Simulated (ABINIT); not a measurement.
# Quasiparticle gap of ZrSe2 (P-3m1) in ABINIT, part 2 of 3

How does a plane-wave GW calculation on ZrSe2 (P-3m1) run from the first input to the gap?

ABINIT 10.8.3; PBE and many-body steps on it, plane waves. Known limits of the many-body steps: not at the basis limit; mesh may overstate the screening; no spin-orbit coupling; coarse k mesh.

So far. Step 2 (Ground state): The gap is indirect, with the least direct gap 0.83 eV higher.

### 3. Bands along the symmetry lines

Level of this step: DFT, PBE, plane waves, norm-conserving pseudopotentials (ABINIT).

The cheap functional maps the bands first; the places of the edges decide which points the dearer methods must see.

run.abi

```
acell 3*1.0 Angstrom
rprim 
  3.765999999623 0.000000000087 0.000000000000
  -1.882999999887 3.261451670282 0.000000000000
  0.000000000000 0.000000000000 6.150000000000
ntypat 2
znucl 40 34
natom 3
typat 1 2 2
xred 
  -0.000000000000 -0.000000000000 0.000000000000
  0.666666666667 0.333333333333 0.741954167627
  0.333333333333 0.666666666667 0.258045832373
pp_dirpath "pseudos"
pseudos "Zr.upf, Se.upf"
ecut 48
iscf -2
irdden 1
kptopt 0
nkpt 75
kpt 
  0.00000000 0.00000000 0.00000000
  0.06250000 0.00000000 0.00000000
  0.12500000 0.00000000 0.00000000
  0.18750000 0.00000000 0.00000000
  0.25000000 0.00000000 0.00000000
  0.31250000 0.00000000 0.00000000
  0.37500000 0.00000000 0.00000000
  0.43750000 0.00000000 0.00000000
  0.50000000 0.00000000 0.00000000
  0.47916667 0.04166667 0.00000000
  0.45833333 0.08333333 0.00000000
  0.43750000 0.12500000 0.00000000
  0.41666666 0.16666666 0.00000000
  0.39583333 0.20833333 0.00000000
  0.37500000 0.25000000 0.00000000
  0.35416666 0.29166666 0.00000000
  0.33333333 0.33333333 0.00000000
  0.29166666 0.29166666 0.00000000
  0.25000000 0.25000000 0.00000000
  0.20833333 0.20833333 0.00000000
  0.16666666 0.16666666 0.00000000
  0.12500000 0.12500000 0.00000000
  0.08333333 0.08333333 0.00000000
  0.04166667 0.04166667 0.00000000
  0.00000000 0.00000000 0.00000000
  0.00000000 0.00000000 0.06250000
  0.00000000 0.00000000 0.12500000
  0.00000000 0.00000000 0.18750000
  0.00000000 0.00000000 0.25000000
  0.00000000 0.00000000 0.31250000
  0.00000000 0.00000000 0.37500000
  0.00000000 0.00000000 0.43750000
  0.00000000 0.00000000 0.50000000
  0.06250000 0.00000000 0.50000000
  0.12500000 0.00000000 0.50000000
  0.18750000 0.00000000 0.50000000
  0.25000000 0.00000000 0.50000000
  0.31250000 0.00000000 0.50000000
  0.37500000 0.00000000 0.50000000
  0.43750000 0.00000000 0.50000000
  0.50000000 0.00000000 0.50000000
  0.47916667 0.04166667 0.50000000
  0.45833333 0.08333333 0.50000000
  0.43750000 0.12500000 0.50000000
  0.41666666 0.16666666 0.50000000
  0.39583333 0.20833333 0.50000000
  0.37500000 0.25000000 0.50000000
  0.35416666 0.29166666 0.50000000
  0.33333333 0.33333333 0.50000000
  0.29166666 0.29166666 0.50000000
  0.25000000 0.25000000 0.50000000
  0.20833333 0.20833333 0.50000000
  0.16666666 0.16666666 0.50000000
  0.12500000 0.12500000 0.50000000
  0.08333333 0.08333333 0.50000000
  0.04166667 0.04166667 0.50000000
  0.00000000 0.00000000 0.50000000
  0.50000000 0.00000000 0.50000000
  0.50000000 0.00000000 0.43750000
  0.50000000 0.00000000 0.37500000
  0.50000000 0.00000000 0.31250000
  0.50000000 0.00000000 0.25000000
  0.50000000 0.00000000 0.18750000
  0.50000000 0.00000000 0.12500000
  0.50000000 0.00000000 0.06250000
  0.50000000 -0.00000000 0.00000000
  0.33333333 0.33333333 0.50000000
  0.33333333 0.33333333 0.43750000
  0.33333333 0.33333333 0.37500000
  0.33333333 0.33333333 0.31250000
  0.33333333 0.33333333 0.25000000
  0.33333333 0.33333333 0.18750000
  0.33333333 0.33333333 0.12500000
  0.33333333 0.33333333 0.06250000
  0.33333333 0.33333333 0.00000000
istwfk *1
nband 37
nbdbuf 2
tolwfr 1e-08
nstep 40
prtwf 0
prtvol 0
indata_prefix "in"
outdata_prefix "out"
tmpdata_prefix "tmp"
```

On the command line:

```sh
$ OMP_NUM_THREADS=1 mpirun -n 4 abinit run.abi > log
```

Numbers of over 12 decimals in the logs are rounded to 6 here.

Log:

```text
.Version 10.8.3 of ABINIT. v10.8.2 released Aug 2026.

 Symmetries : space group P-3 m 1 (#164); Bravais hP (primitive hexag.)
[... echo of the input left out ...]
== DATASET  1 ==================================================================
-   mpi_nproc: 4, omp_nthreads: 1 (-1 if OMP is not activated)

--- !DatasetInfo
iteration_state: {dtset: 1, }
dimensions: {natom: 3, nkpt: 75, mband: 37, nsppol: 1, nspinor: 1, nspden: 1, mpw: 8126, }
cutoff_energies: {ecut:  48.0, pawecutdg:  -1.0, }
electrons: {nelect:   6.00000000E+01, charge:   0.00000000E+00, occopt:   1.00000000E+00, tsmear:   1.00000000E-02, }

 Real(R)+Recip(G) space primitive vectors, cartesian coordinates (Bohr,Bohr^-1):
 R(1)=  7.1167086  0.0000000  0.0000000  G(1)=  0.1405144  0.0811260  0.0000000
 R(2)= -3.5583543  6.1632504  0.0000000  G(2)=  0.0000000  0.1622520  0.0000000
 R(3)=  0.0000000  0.0000000 11.6218157  G(3)=  0.0000000  0.0000000  0.0860451
 Unit cell volume ucvol=  5.0975674E+02 bohr^3
 Angles (23,13,12)=  9.00000000E+01  9.00000000E+01  1.20000000E+02 degrees

 getcut: wavevector=  0.0000  0.0000  0.0000  ngfft=  48  48  75
         ecut(hartree)=     48.000   => boxcut(ratio)=   2.04161

--- Pseudopotential description ------------------------------------------------
- Zr Generated using ONCVPSP code by D. R. Hamann
- 40.00000  12.00000  171031                  znucl, zion, pspdat
12 -101130 2 -1 1622                          pspcod,pspxc,lmax,lloc,mmax
     nproj     2     2     2
  pspatm : epsatm=   18.79874225
         --- l  ekb(1:nproj) -->
             0   10.621766    0.898805
             1    5.849837    0.750341
             2    1.531478    0.503023
 pspatm: atomic psp has been read  and splines computed

- Se Generated using ONCVPSP code by D. R. Hamann
- 34.00000  24.00000  171031                  znucl, zion, pspdat
12 -101130 2 -1 1214                          pspcod,pspxc,lmax,lloc,mmax
     nproj     2     2     2
  pspatm : epsatm=   25.39064422
         --- l  ekb(1:nproj) -->
[...]
pspatm: atomic psp has been read  and splines computed

--------------------------------------------------------------------------------

================================================================================
 prteigrs : about to open file out_EIG
 Non-SCF case, kpt    1 (  0.00000  0.00000  0.00000), residuals and eigenvalues=
  5.43E-09  2.17E-09  7.51E-09  1.82E-09  2.26E-09  2.73E-09  2.17E-09  5.21E-09
  8.84E-09  6.71E-09  4.98E-09  4.60E-09  5.17E-09  2.71E-09  3.51E-09  3.05E-09
  2.28E-09  4.87E-09  6.27E-09  1.12E-09  4.64E-09  6.98E-09  3.52E-09  9.08E-09
[...]
3.34E-09  5.65E-09  4.84E-09  2.52E-09  7.61E-09
 -7.3896E+00 -7.3896E+00 -5.1655E+00 -5.1655E+00 -5.1653E+00 -5.1653E+00
 -5.1653E+00 -5.1653E+00 -1.5900E+00 -1.4970E+00 -1.4970E+00 -1.4970E+00
 -1.4970E+00 -1.4968E+00 -1.4968E+00 -1.4966E+00 -1.4966E+00 -1.4966E+00
[...]
4.5673E-01
[...]
Non-SCF case, kpt   74 (  0.33333  0.33333  0.06250), residuals and eigenvalues=
[...]
5.5515E-01
 Non-SCF case, kpt   75 (  0.33333  0.33333  0.00000), residuals and eigenvalues=
[...]
8.9117E-02  9.6399E-02  9.6399E-02  1.4202E-01  1.4202E-01  1.6396E-01
  2.9505E-01  3.2476E-01  3.2476E-01  3.7694E-01  3.7694E-01  4.6261E-01
  5.5694E-01

--- !ResultsGS
iteration_state: {dtset: 1, }
comment   : Summary of ground state results
lattice_vectors:
- [  7.1167086,   0.0000000,   0.0000000, ]
- [ -3.5583543,   6.1632504,   0.0000000, ]
- [  0.0000000,   0.0000000,  11.6218157, ]
lattice_lengths: [   7.11671,    7.11671,   11.62182, ]
lattice_angles: [ 90.000,  90.000, 120.000, ] # degrees, (23, 13, 12)
lattice_volume:   5.0975674E+02
convergence: {deltae:  0.000E+00, res2:  0.000E+00, residm:  9.999E-09, diffor:  0.000E+00, }
etotal    :  -7.27292537E+02
entropy   :   0.00000000E+00
fermie    :   2.30515940E-01
cartesian_stress_tensor: null
pressure_GPa: null
xred      :
- [  0.0000E+00,   0.0000E+00,   0.0000E+00, Zr]
- [  6.6667E-01,   3.3333E-01,   7.4195E-01, Se]
- [  3.3333E-01,   6.6667E-01,   2.5805E-01, Se]
cartesian_forces: null
force_length_stats: {min: null, max: null, mean: null, }

 Integrated electronic density in atomic spheres:
 ------------------------------------------------
 Atom  Sphere_radius  Integrated_density
[...]
================================================================================

 ----iterations are completed or convergence reached----

 Mean square residual over all n,k,spin=   44.380E-10; max=  99.989E-10
 reduced coordinates (array xred) for    3 atoms
[...]
0.666666666667      0.333333333333      0.741954167627
       0.333333333333      0.666666666667      0.258045832373

 cartesian coordinates (angstrom) at end:
    1      0.000000     0.000000     0.000000
    2      1.883000     1.087151     4.563018
    3     -5.033e-11     2.174301     1.586982
 length scales=  1.889726125908  1.889726125908  1.889726125908 bohr
              =  1.000000000000  1.000000000000  1.000000000000 angstroms
 prteigrs : about to open file out_EIG
 Eigenvalues (hartree) for nkpt=  75  k points:
 kpt#   1, nband= 37, wtk=  1.00000, kpt=  0.0000  0.0000  0.0000 (reduced coord)
[...]
kpt#   2, nband= 37, wtk=  1.00000, kpt=  0.0625  0.0000  0.0000 (reduced coord)
[...]
kpt#   3, nband= 37, wtk=  1.00000, kpt=  0.1250  0.0000  0.0000 (reduced coord)
[...]
kpt#  74, nband= 37, wtk=  1.00000, kpt=  0.3333  0.3333  0.0625 (reduced coord)
[...]
0.32386    0.37824    0.37824    0.46410    0.55515
 kpt#  75, nband= 37, wtk=  1.00000, kpt=  0.3333  0.3333  0.0000 (reduced coord)
[...]
-1.49659   -1.49659   -1.49658   -0.78398   -0.78398   -0.78143   -0.21320   -0.21320
   0.08912    0.09640    0.09640    0.14202    0.14202    0.16396    0.29505    0.32476
   0.32476    0.37694    0.37694    0.46261    0.55694

== END DATASET(S) ==============================================================
================================================================================

 -outvars: echo values of variables after computation  --------
            nband          37
             nkpt          75
          spgroup         164
 [... the other variables as echoed above ...]

 Calculation completed.
```

Wall time 1.8 min (4 MPI ranks of Arm Neoverse V1, shared host); peak memory 0.64 GiB.

Numbers from this step:

```
gap                        : 0.1937 eV
k of the valence top       : 0, 0, 0
k of the conduction bottom : 0.5, 0, 0.5
least direct gap           : 1.023 eV
```

The gap is 0.194 eV, as in the run before at this level.

Electronic bands along the path, in eV, zero at the top of the highest filled band:

```
    point  band 27  band 28  band 29  band 30  band 31  band 32  band 33  band 34
        Γ    -2.66    -0.03    -0.03     0.00     1.02     1.02     1.38     4.13
  halfway    -2.78    -2.45    -1.12    -0.77     0.75     2.07     2.19     4.24
        M    -2.80    -2.49    -2.30    -1.39     0.41     2.54     2.93     4.72
  halfway    -2.63    -2.51    -2.49    -1.89     1.29     2.51     2.69     4.13
        K    -3.65    -2.41    -2.41    -1.81     1.76     2.56     2.56     3.98
  halfway    -3.14    -2.39    -1.89    -0.84     1.17     1.92     2.55     3.61
        Γ    -2.66    -0.03    -0.03     0.00     1.02     1.02     1.38     4.13
  halfway    -2.63    -1.11    -0.14    -0.14     1.01     1.01     1.72     4.35
        A    -2.60    -2.28    -0.24    -0.24     0.99     0.99     1.83     4.59
  halfway    -2.49    -2.31    -1.15    -1.07     0.73     2.16     2.61     3.66
        L    -2.70    -2.65    -1.01    -1.00     0.19     2.54     2.91     4.31
  halfway    -2.69    -2.64    -1.98    -1.42     0.93     2.46     2.59     4.13
        H    -3.38    -2.54    -2.10    -2.10     1.81     2.08     2.08     4.89
  halfway    -2.55    -2.02    -1.90    -1.13     1.40     1.56     2.85     3.84
        A    -2.60    -2.28    -0.24    -0.24     0.99     0.99     1.83     4.59
jump to L    -2.70    -2.65    -1.01    -1.00     0.19     2.54     2.91     4.31
  halfway    -2.64    -2.61    -1.63    -1.19     0.35     2.54     2.92     4.62
        M    -2.80    -2.49    -2.30    -1.39     0.41     2.54     2.93     4.72
jump to H    -3.38    -2.54    -2.10    -2.10     1.81     2.08     2.08     4.89
  halfway    -3.67    -2.25    -2.25    -2.13     1.78     2.29     2.29     4.42
        K    -3.65    -2.41    -2.41    -1.81     1.76     2.56     2.56     3.98
```

### 4. Empty states on the mesh, 3×3×2 mesh, 166 bands

The sums over transitions need many empty states on a uniform mesh; this step solves for them.

run.abi

```
acell 3*1.0 Angstrom
rprim 
  3.765999999623 0.000000000087 0.000000000000
  -1.882999999887 3.261451670282 0.000000000000
  0.000000000000 0.000000000000 6.150000000000
ntypat 2
znucl 40 34
natom 3
typat 1 2 2
xred 
  -0.000000000000 -0.000000000000 0.000000000000
  0.666666666667 0.333333333333 0.741954167627
  0.333333333333 0.666666666667 0.258045832373
pp_dirpath "pseudos"
pseudos "Zr.upf, Se.upf"
ecut 48
ngkpt 3 3 2
nshiftk 1
shiftk 0 0 0
kptopt 1
chksymbreak 0
iscf -2
irdden 1
istwfk *1
nband 166
nbdbuf 14
tolwfr 1e-09
nstep 60
prtvol 0
indata_prefix "in"
outdata_prefix "out"
tmpdata_prefix "tmp"
```

Log:

```text
.Version 10.8.3 of ABINIT. v10.8.2 released Aug 2026.

 Symmetries : space group P-3 m 1 (#164); Bravais hP (primitive hexag.)
[... echo of the input left out ...]
== DATASET  1 ==================================================================
-   mpi_nproc: 4, omp_nthreads: 1 (-1 if OMP is not activated)

--- !DatasetInfo
iteration_state: {dtset: 1, }
dimensions: {natom: 3, nkpt: 6, mband: 166, nsppol: 1, nspinor: 1, nspden: 1, mpw: 8104, }
cutoff_energies: {ecut:  48.0, pawecutdg:  -1.0, }
electrons: {nelect:   6.00000000E+01, charge:   0.00000000E+00, occopt:   1.00000000E+00, tsmear:   1.00000000E-02, }

 Real(R)+Recip(G) space primitive vectors, cartesian coordinates (Bohr,Bohr^-1):
 R(1)=  7.1167086  0.0000000  0.0000000  G(1)=  0.1405144  0.0811260  0.0000000
 R(2)= -3.5583543  6.1632504  0.0000000  G(2)=  0.0000000  0.1622520  0.0000000
 R(3)=  0.0000000  0.0000000 11.6218157  G(3)=  0.0000000  0.0000000  0.0860451
 Unit cell volume ucvol=  5.0975674E+02 bohr^3
 Angles (23,13,12)=  9.00000000E+01  9.00000000E+01  1.20000000E+02 degrees

 getcut: wavevector=  0.0000  0.0000  0.0000  ngfft=  48  48  75
         ecut(hartree)=     48.000   => boxcut(ratio)=   2.04161

--- Pseudopotential description ------------------------------------------------
- Zr Generated using ONCVPSP code by D. R. Hamann
- 40.00000  12.00000  171031                  znucl, zion, pspdat
12 -101130 2 -1 1622                          pspcod,pspxc,lmax,lloc,mmax
     nproj     2     2     2
  pspatm : epsatm=   18.79874225
         --- l  ekb(1:nproj) -->
             0   10.621766    0.898805
             1    5.849837    0.750341
             2    1.531478    0.503023
 pspatm: atomic psp has been read  and splines computed

- Se Generated using ONCVPSP code by D. R. Hamann
- 34.00000  24.00000  171031                  znucl, zion, pspdat
12 -101130 2 -1 1214                          pspcod,pspxc,lmax,lloc,mmax
     nproj     2     2     2
  pspatm : epsatm=   25.39064422
         --- l  ekb(1:nproj) -->
[...]
pspatm: atomic psp has been read  and splines computed

--------------------------------------------------------------------------------

================================================================================
 prteigrs : about to open file out_EIG
 Non-SCF case, kpt    1 (  0.00000  0.00000  0.00000), residuals and eigenvalues=
  1.98E-10  1.89E-10  4.11E-10  3.84E-10  4.04E-10  3.13E-10  2.75E-10  4.42E-10
  1.76E-10  9.64E-11  7.24E-11  7.62E-11  6.81E-11  7.36E-11  1.64E-10  8.98E-11
  8.97E-11  6.82E-11  8.89E-11  1.13E-10  1.91E-10  2.23E-10  5.10E-10  6.16E-10
[...]
1.70E-08  2.02E-08  4.96E-06  5.66E-06  2.96E-05  4.99E-04
 -7.3896E+00 -7.3896E+00 -5.1655E+00 -5.1655E+00 -5.1653E+00 -5.1653E+00
 -5.1653E+00 -5.1653E+00 -1.5900E+00 -1.4970E+00 -1.4970E+00 -1.4970E+00
[...]
2.9151E+00  2.9151E+00  2.9344E+00  2.9344E+00  2.9522E+00  2.9522E+00
  3.0266E+00  3.0351E+00  3.0672E+00  3.1631E+00
 prteigrs : prtvol=0 or 1, do not print more k-points.

--- !ResultsGS
iteration_state: {dtset: 1, }
comment   : Summary of ground state results
lattice_vectors:
- [  7.1167086,   0.0000000,   0.0000000, ]
- [ -3.5583543,   6.1632504,   0.0000000, ]
- [  0.0000000,   0.0000000,  11.6218157, ]
lattice_lengths: [   7.11671,    7.11671,   11.62182, ]
lattice_angles: [ 90.000,  90.000, 120.000, ] # degrees, (23, 13, 12)
lattice_volume:   5.0975674E+02
convergence: {deltae:  0.000E+00, res2:  0.000E+00, residm:  9.990E-10, diffor:  0.000E+00, }
etotal    :  -7.27292537E+02
entropy   :   0.00000000E+00
fermie    :   2.30515940E-01
cartesian_stress_tensor: null
pressure_GPa: null
xred      :
- [  0.0000E+00,   0.0000E+00,   0.0000E+00, Zr]
- [  6.6667E-01,   3.3333E-01,   7.4195E-01, Se]
- [  3.3333E-01,   6.6667E-01,   2.5805E-01, Se]
cartesian_forces: null
force_length_stats: {min: null, max: null, mean: null, }

 Integrated electronic density in atomic spheres:
 ------------------------------------------------
 Atom  Sphere_radius  Integrated_density
[...]
================================================================================

 ----iterations are completed or convergence reached----

 Mean square residual over all n,k,spin=   44.001E-11; max=  99.897E-11
 reduced coordinates (array xred) for    3 atoms
[...]
0.666666666667      0.333333333333      0.741954167627
       0.333333333333      0.666666666667      0.258045832373

 cartesian coordinates (angstrom) at end:
    1      0.000000     0.000000     0.000000
    2      1.883000     1.087151     4.563018
    3     -5.033e-11     2.174301     1.586982
 length scales=  1.889726125908  1.889726125908  1.889726125908 bohr
              =  1.000000000000  1.000000000000  1.000000000000 angstroms
 prteigrs : about to open file out_EIG
 Eigenvalues (hartree) for nkpt=   6  k points:
 kpt#   1, nband=166, wtk=  0.05556, kpt=  0.0000  0.0000  0.0000 (reduced coord)
[...]
2.65381    2.67170    2.73184    2.77354    2.77354    2.79454    2.79543    2.85045
   2.85045    2.87052    2.87052    2.91106    2.91512    2.91512    2.93444    2.93444
   2.95220    2.95220    3.02661    3.03509    3.06715    3.16307
 prteigrs : prtvol=0 or 1, do not print more k-points.

== END DATASET(S) ==============================================================
================================================================================

 -outvars: echo values of variables after computation  --------
            nband         166
             nkpt           6
          spgroup         164
 [... the other variables as echoed above ...]

 Calculation completed.
```

Run time: 1.7 min. Hardware: 4 MPI ranks; peak memory 0.47 GiB; 6.7 min of CPU time.

This step gave:

- gap: 0.4748 eV
- k of the valence top: 0, 0, 0
- k of the conduction bottom: 0.3333, 0, 0.5
- least direct gap: 1.023 eV
- k points computed: 6
- lowest point of the top converged band, above the valence top: 70.7295 eV

On this mesh the gap is 0.475 eV. The earlier step found 0.194 eV, so this mesh misses an edge.

(Part 2 of 3 ends here.)

[Paths, hosts, dates, memory and timing lines, banners, echoed tables and standing remarks are left out of the program output.]

[Logs are printed without paths, hosts, clocks, repeated set-up lines and the standing remarks that a program may print on its own settings, such as how far it seeks lower states.]

[Runs of the session that timed out or met a known fault of the program may be left out.]

[Hosts, paths, dates, database ids (printed as entryN), source tags and the programs' standing remarks are cut or masked in the printed files.]

[G0W0 gaps are taken among the corrected bands and points alone; a level outside them can change the order at an edge.]

[Where the unnamed code stands beside ABINIT at settings called matched, ABINIT's density can come from a denser mesh and the files from another edition; pairs whose starting gaps differed by over 0.03 eV were left out, so agreement reads better than it is.]
